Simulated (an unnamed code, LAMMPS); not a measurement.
## Ionic liquid EMIM+ FSI- with water at 400 K (93 atoms): a reference run and its variants

Density of this cell: 1.41 g/cm³. The cell holds 93 atoms: 18 C, 9 N, 39 H, 6 S, 15 O and 6 F. Its edges and angles: a = 10.310 Å, b = 10.310 Å, c = 10.310 Å, α = 90.0°, β = 90.0°, γ = 90.0°. 3 EMIM+, 3 FSI-, 3 H2O placed at random, at 1.41 g/cm³; overlaps pushed apart, then 10 ps at 700 K with MMFF94 bonds, angles, torsions, charges and radii (Halgren, J. Comput. Chem. 17, 490 (1996)) in harmonic and 12-6 forms; SPC/E water (Berendsen, Grigera and Straatsma, J. Phys. Chem. 91, 6269 (1987)); charges of ions scaled by 0.8. Snapshot after 30 ps at 400 K and fixed volume.

Geometry: as built.

Reference run: Kohn-Sham DFT, PBE+D4, PAW (set soft_2), plane waves (unnamed code), cutoff 420 eV, Γ point, fermi-dirac smearing of 0.025 eV.

```
r.m.s. force component                           : 1.237 eV/Å
pressure                                         : 3.319 GPa
gap (highest filled to lowest empty level) : 3.458 eV
SCF cycles                                       : 10
time                                             : 8 s on 4 threads of Intel Xeon Platinum 8488C (Sapphire Rapids), shared host
```

**Question.** The same geometry is run again with each of these changes. How far do the results move, and how long does each run take?
- support functions medium
- functional PBEsol+D4
- accuracy high
- cutoff 350 eV
- functional PBE0+D4
- r2SCAN+rVV10 (500 eV)
- crystal.symmetry.detect = false and total_charge = 1

Differences are against the plane-wave reference (Kohn-Sham DFT, PBE+D4, PAW (set soft_2), plane waves), whose r.m.s. force component is 1.24 eV/Å. Energies are set beside the reference only for runs with its functional, potentials and electron count. The program adds a Pulay correction for the finite basis to its stress, so pressure follows the cutoff otherwise than in a code without one. Times are for 4 threads of Intel Xeon Platinum 8488C (Sapphire Rapids), shared host. The reference's time includes ELF and grids, which some other runs skip.

```csv
run,"Δ force, r.m.s. (meV/Å)",share of r.m.s. force (%),Δ energy (meV/atom),Δ pressure (GPa),Δ gap (eV),cycles,time,host memory (GiB)
reference,-,-,-,-,-,10,8 s,1.3
support functions medium,5.83,0.471,-4.79,-0.0223,1.0e-4,15,1.9 min,2.7
functional PBEsol+D4,147,11.9,-,-0.970,-0.0051,10,9.4 s,1.3
accuracy high,0.016,0.0013,0,0,0,13,12 s,1.4
cutoff 350 eV,18.4,1.49,36.4,0.100,0.0046,10,7.8 s,1.0
functional PBE0+D4,416,33.6,-,-3.63,2.74,20,2 min,2.5
r2SCAN+rVV10 (500 eV),249,20.1,-,-2.41,0.515,10,1.8 min,4.1
crystal.symmetry.detect = false and total_charge = 1,95.5,7.72,-,-,-,36,14 s,1.3
```

Among the changes of functional, dispersion, potentials or spin set against this reference, functional PBE0+D4 moves the forces most, by 416 meV/Å r.m.s. (34 %). Among numerical settings the force difference runs from 0.016 meV/Å (accuracy high) to 18 meV/Å (cutoff 350 eV). At 93 atoms the run with support functions medium takes roughly 14 times the time of plane waves (whose run also made extra analyses, so the like-for-like ratio is larger), in 15 SCF cycles against 10. In energy the support functions at preset levels lie below plane waves at 420 eV. Their grid holds more waves than that cutoff, so part of the difference is likely the reference's own basis error. The gap changes by +2.74 eV with PBE0 (besides, the parameters of the dispersion term change with the functional). 

[Logs are printed without paths, hosts, clocks, repeated set-up lines and the standing remarks that a program may print on its own settings, such as how far it seeks lower states.]

[Hosts, paths, dates, database ids (printed as entryN), source tags and the programs' standing remarks are cut or masked in the printed files.]

[The MMFF94 radii named for the starting cell were scaled by 0.96; in molecules described by MMFF94, hydrogen bound to N, O or S took a small fixed 12-6 site in their place.]
